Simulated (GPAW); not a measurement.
**BaTe (Fm-3m): changed settings of a GW run in GPAW**

A base run on BaTe (Fm-3m), then changed inputs.

Main program and level: GPAW 26.7.0; PBE and many-body steps on it, plane waves.

The database entry behind the starting cell differs from later determinations by our own check (about 0.2 % short), so it need not match the best structure at ambient conditions.

## (1) The structure

The structure is cubic, space group Fm-3m (No. 225). Conventional cell: a = 6.986 Å, b = 6.986 Å, c = 6.986 Å, α = 90.00°, β = 90.00°, γ = 90.00°. Ba has 6 Te at 3.49 Å nearest. Nearest to Te lie 6 Ba at 3.49 Å. Farther neighbours and most contacts between anions are not listed.

As a file:

```xyz
2
Lattice="0.0000 3.4930 3.4930 3.4930 0.0000 3.4930 3.4930 3.4930 0.0000" Properties=species:S:1:pos:R:3 pbc="T T T"
Ba    0.0000    0.0000    0.0000
Te    3.4930    3.4930    3.4930
```

The cell and positions come from the Crystallography Open Database and are kept as given unless a step says otherwise. Spin-orbit coupling is left out unless a step names it.

## (2) Base

This step: GPAW 26.7.0; G0W0 on PBE, plane waves, PAW.

Now the one-shot GW correction: screening in the RPA, then the self-energy of the levels asked for.

The input, run.py:

```python
import json
import numpy as np
from gpaw.mpi import world
from gpaw.response.g0w0 import G0W0

gw = G0W0('full.gpw',
    filename='gw',
    kpts=[0, 5],
    bands=(6, 10),
    ecut=48,
    nbands=64,
    integrate_gamma='WS',
    ppa=True)
gw.calculate()
res = {mode: {k: v for k, v in r.items() if k != 'sigma_eskwn'}
       for mode, r in gw.all_results.items()}

if world.rank == 0:
    with open('result.json', 'w') as f:
        json.dump(res, f, default=lambda x: x.tolist())
```

Launch:

```
> mpirun -n 4 gpaw python run.py
```

Numbers of over 12 decimals in the logs are rounded to 6 here.

The program printed:

```text
Using integrator: PointIntegrator
FrequencyGridDescriptor(from 0.000+0.000j to 0.000+27.211j eV, 2 points)
Nonperiodic BCs:  [False False False]
Using integrator: PointIntegrator
FrequencyGridDescriptor(from 0.000+0.000j to 0.000+27.211j eV, 2 points)
Nonperiodic BCs:  [False False False]
  ___  _ _ _
 |   || | | |
 | | || | | |
 |__ ||_____|
 |___|

BZ k-points: Symmetries present (total): 48

  [... matrices ...]
64 k-points: 4 x 4 x 4 Monkhorst-Pack grid + [1/8,1/8,1/8]
8 k-points in the irreducible part of the Brillouin zone
       k-points in crystal coordinates                weights
   0:     0.00000000    0.00000000    0.00000000          1/64
   1:     0.25000000    0.25000000    0.00000000          6/64
   2:     0.25000000    0.25000000    0.25000000          8/64
   3:     0.50000000    0.25000000   -0.25000000          6/64
   4:     0.50000000    0.25000000    0.25000000         12/64
   5:     0.50000000    0.50000000    0.00000000          3/64
   6:     0.50000000    0.50000000    0.25000000         24/64
   7:     0.50000000    0.50000000    0.50000000          4/64

Distributing spins, k-points and bands (1 x 2 x 4) over 4 processes
Number of blocks: 1

Quasi particle states:
k-points (IBZ indices): [0, 5]
Band range: (6, 10)
  [... matrices ...]
Computational parameters:
Plane wave cut-off: 48 eV
Number of bands: 64
Coulomb cutoff: None
Broadening: 0.1 eV

fxc modes: GW
Kernel: RPA
Using Godby-Needs plasmon-pole approximation:
  Fitting energy: i*E0, E0 = 1.000 Hartree
Summing all q:

Calculating screened Coulomb potential
No Coulomb truncation
FrequencyGridDescriptor(from 0.000+0.000j to 0.000+27.211j eV, 2 points)
Removing empty qpoint cache files...

Calculating chi0 body with:
    Ground state adapter containing:
    Number of spins: 1
    Number of kpoints: 64
    Number of irreducible kpoints: 8
    Number of completely occupied states: 8
    Number of partially occupied states: 8
    Occupied states memory: 1.907349 M / cpu

    Linear response parametrization:
    q_c: [0.0, 0.0, 0.0]
    Number of frequency points: 2
    Planewave cutoff: 48.0
    Number of bands: 64
    Number of planewaves: 59
    Broadening (eta): 1e-06
    comm.size: 4
    kncomm.size: 4
    blockcomm.size: 1

    Memory estimate of potentially large arrays:
        chi0_wGG: 0.106232 M / cpu
Integrating chi0 body.

Symmetries of q_c:
    Direct symmetries (Uq -> q): 48
    Indirect symmetries (TUq -> q): 0
In total 48 allowed symmetries.

  [... matrices ...]
8 groups of equivalent kpoints. 87.5% reduction.

Integral kind: response function
Integrating chi0 head and wings.

Symmetries of q_c:
    Direct symmetries (Uq -> q): 48
    Indirect symmetries (TUq -> q): 0
In total 48 allowed symmetries.

  [... matrices ...]
8 groups of equivalent kpoints. 87.5% reduction.

Integral kind: response function wings

Calculating chi0 body with:
    Ground state adapter containing:
    Number of spins: 1
    Number of kpoints: 64
    Number of irreducible kpoints: 8
    Number of completely occupied states: 8
    Number of partially occupied states: 8
    Occupied states memory: 1.907349 M / cpu

    Linear response parametrization:
[... the further q-points ...]

Results:
f:      Occupation numbers
eps:     KS-eigenvalues [eV]
vxc:     KS vxc [eV]
exx:     Exact exchange [eV]
sigma:   Self-energies [eV]
dsigma:  Self-energy derivatives
Z:       Renormalization factors
qp:      QP-energies [eV]

k-point 0 (0): (0.000, 0.000, 0.000)                GW
band       f     eps     vxc     exx   sigma  dsigma       Z      qp
                                                                   GW
   6   1.000   4.697 -13.305 -15.404   1.602  -0.245   0.803   4.296
   7   1.000   4.697 -13.305 -15.404   1.602  -0.245   0.803   4.297
   8   0.000   7.643  -9.485  -5.238  -3.535  -0.228   0.814   8.223
   9   0.000   7.643  -9.485  -5.238  -3.535  -0.228   0.814   8.223

k-point 1 (5): (0.500, 0.500, 0.000)                GW
band       f     eps     vxc     exx   sigma  dsigma       Z      qp
                                                                   GW
   6   1.000   4.319 -13.055 -15.372   1.719  -0.247   0.802   3.839
   7   1.000   4.319 -13.055 -15.372   1.719  -0.247   0.802   3.839
   8   0.000   6.225  -8.305  -4.739  -3.183  -0.221   0.819   6.539
   9   0.000   9.162 -12.050  -7.323  -3.482  -0.231   0.812  10.173
```

It took 16 s on 4 MPI ranks of Arm Neoverse V1, shared host; peak memory 1.2 GiB.

Numbers from this step:

- G0W0 gap on the points computed: 2.242 eV
- least direct G0W0 gap on the computed points: 2.700 eV
- Z at the valence top: 0.8033
- Z at the conduction bottom: 0.8187
- starting gap on the mesh: 1.529 eV
- k of the valence top: 0, 0, 0
- k of the conduction bottom: 0.5, 0.5, 0

The gap on the mesh goes from 1.53 eV to 2.24 eV, a correction of +0.71 eV.

## (3) Low response cutoff

Edit run.py of step 2 so:

```diff
@@ -9,4 +9,4 @@
     bands=(6, 10),
-    ecut=48,
-    nbands=64,
+    ecut=30,
+    nbands=99,
     integrate_gamma='WS',
```

Launch:

```
> mpirun -n 4 gpaw python run.py
```

The program printed:

```text
Using integrator: PointIntegrator
FrequencyGridDescriptor(from 0.000+0.000j to 0.000+27.211j eV, 2 points)
Nonperiodic BCs:  [False False False]
Using integrator: PointIntegrator
FrequencyGridDescriptor(from 0.000+0.000j to 0.000+27.211j eV, 2 points)
Nonperiodic BCs:  [False False False]
  ___  _ _ _
 |   || | | |
 | | || | | |
 |__ ||_____|
 |___|

BZ k-points: Symmetries present (total): 48

  [... matrices ...]
64 k-points: 4 x 4 x 4 Monkhorst-Pack grid + [1/8,1/8,1/8]
8 k-points in the irreducible part of the Brillouin zone
       k-points in crystal coordinates                weights
   0:     0.00000000    0.00000000    0.00000000          1/64
   1:     0.25000000    0.25000000    0.00000000          6/64
   2:     0.25000000    0.25000000    0.25000000          8/64
[...]
6:     0.50000000    0.50000000    0.25000000         24/64
   7:     0.50000000    0.50000000    0.50000000          4/64

Distributing spins, k-points and bands (1 x 2 x 4) over 4 processes
Number of blocks: 1

Quasi particle states:
k-points (IBZ indices): [0, 5]
Band range: (6, 10)
  [... matrices ...]
Computational parameters:
Plane wave cut-off: 30 eV
Number of bands: 99
Coulomb cutoff: None
Broadening: 0.1 eV

fxc modes: GW
Kernel: RPA
Using Godby-Needs plasmon-pole approximation:
  Fitting energy: i*E0, E0 = 1.000 Hartree
Summing all q:

Calculating screened Coulomb potential
No Coulomb truncation
FrequencyGridDescriptor(from 0.000+0.000j to 0.000+27.211j eV, 2 points)
Removing empty qpoint cache files...

Calculating chi0 body with:
    Ground state adapter containing:
    Number of spins: 1
    Number of kpoints: 64
    Number of irreducible kpoints: 8
    Number of completely occupied states: 8
    Number of partially occupied states: 8
[...]
Number of frequency points: 2
    Planewave cutoff: 30.0
    Number of bands: 99
    Number of planewaves: 27
    Broadening (eta): 1e-06
    comm.size: 4
    kncomm.size: 4
    blockcomm.size: 1

    Memory estimate of potentially large arrays:
        chi0_wGG: 0.022247 M / cpu
Integrating chi0 body.

Symmetries of q_c:
    Direct symmetries (Uq -> q): 48
    Indirect symmetries (TUq -> q): 0
In total 48 allowed symmetries.

  [... matrices ...]
8 groups of equivalent kpoints. 87.5% reduction.

Integral kind: response function
Integrating chi0 head and wings.

Symmetries of q_c:
    Direct symmetries (Uq -> q): 48
    Indirect symmetries (TUq -> q): 0
In total 48 allowed symmetries.

  [... matrices ...]
8 groups of equivalent kpoints. 87.5% reduction.

Integral kind: response function wings

Calculating chi0 body with:
    Ground state adapter containing:
    Number of spins: 1
    Number of kpoints: 64
    Number of irreducible kpoints: 8
    Number of completely occupied states: 8
    Number of partially occupied states: 8
    Occupied states memory: 1.907349 M / cpu

    Linear response parametrization:
[... the further q-points ...]

Results:
f:      Occupation numbers
eps:     KS-eigenvalues [eV]
vxc:     KS vxc [eV]
exx:     Exact exchange [eV]
sigma:   Self-energies [eV]
dsigma:  Self-energy derivatives
Z:       Renormalization factors
qp:      QP-energies [eV]

k-point 0 (0): (0.000, 0.000, 0.000)                GW
band       f     eps     vxc     exx   sigma  dsigma       Z      qp
                                                                   GW
   6   1.000   4.697 -13.305 -15.404   1.641  -0.237   0.809   4.325
   7   1.000   4.697 -13.305 -15.404   1.641  -0.237   0.809   4.326
   8   0.000   7.643  -9.485  -5.238  -3.685  -0.229   0.813   8.100
[...]
k-point 1 (5): (0.500, 0.500, 0.000)                GW
band       f     eps     vxc     exx   sigma  dsigma       Z      qp
                                                                   GW
[...]
8   0.000   6.225  -8.305  -4.739  -3.338  -0.223   0.818   6.413
   9   0.000   9.162 -12.050  -7.323  -3.576  -0.228   0.814  10.098
```

Wall time 20 s (4 MPI ranks); peak memory 1.2 GiB.

Numbers from this step:

```
G0W0 gap on the points computed              : 2.087 eV
least direct G0W0 gap on the computed points : 2.558 eV
Z at the valence top                         : 0.8085
Z at the conduction bottom                   : 0.8176
starting gap on the mesh                     : 1.529 eV
k of the valence top                         : 0, 0, 0
k of the conduction bottom                   : 0.5, 0.5, 0
```

## (4) Point off the mesh

Edit run.py of step 3 so:

```diff
@@ -7,5 +7,5 @@
     filename='gw',
-    kpts=[0, 5],
+    kpts=[[0.137, 0.291, 0]],
     bands=(6, 10),
-    ecut=30,
+    ecut=64,
     nbands=99,
```

Launch:

```
> mpirun -n 4 gpaw python run.py
```

The program printed:

```text

--- the script ended with ---
ValueError: Could not find k-point: [0.137, 0.291, 0]
```

The job ended after 12 s (4 MPI ranks; peak memory 0.57 GiB).

The run stopped with an error after 12 s.

The program's words: ValueError: Could not find k-point: [0.137, 0.291, 0]

The fault put into this input: point off the mesh.

## (5) Side by side

Times are wall times on 4 MPI ranks of Arm Neoverse V1, shared host, good to a factor of about two.

```
                run   mesh  bands  screening cutoff (eV)  DFT gap (eV)  gap on the mesh (eV)  direct (eV)  time
               base  4×4×4     64                     48         1.529                 2.242        2.700  16 s
low response cutoff  4×4×4     99                     30         1.529                 2.087        2.558  20 s
```

## (6) Summary of results

| Item | Value |
| --- | --- |
| base | 2.242 eV |
| low response cutoff | 2.087 eV |
| known limits | not at the basis limit; no spin-orbit coupling |

In words: Low response cutoff: −0.155 eV against base (keys changed: ecut_chi and nbands; the shift is their joint effect). Bands and cutoff are finite, so the gap is not at the basis limit. The miss can reach some tenths of an eV and take either sign; the mesh is an error of its own. These stock PAW sets were not made for GW; the filled d or f shell of Te lies in the frozen core, which bears on start and correction. In the G0W0 runs levels were corrected at 2 k points alone, so a gap called «on the mesh» is the least over those, and an edge elsewhere would be missed. The many-body steps are scalar-relativistic: spin-orbit coupling is not in them.

[Paths, hosts, dates, memory and timing lines, banners, echoed tables and standing remarks are left out of the program output.]

[Logs are printed without paths, hosts, clocks, repeated set-up lines and the standing remarks that a program may print on its own settings, such as how far it seeks lower states.]

[Runs of the session that timed out or met a known fault of the program may be left out.]

[Hosts, paths, dates, database ids (printed as entryN), source tags and the programs' standing remarks are cut or masked in the printed files.]
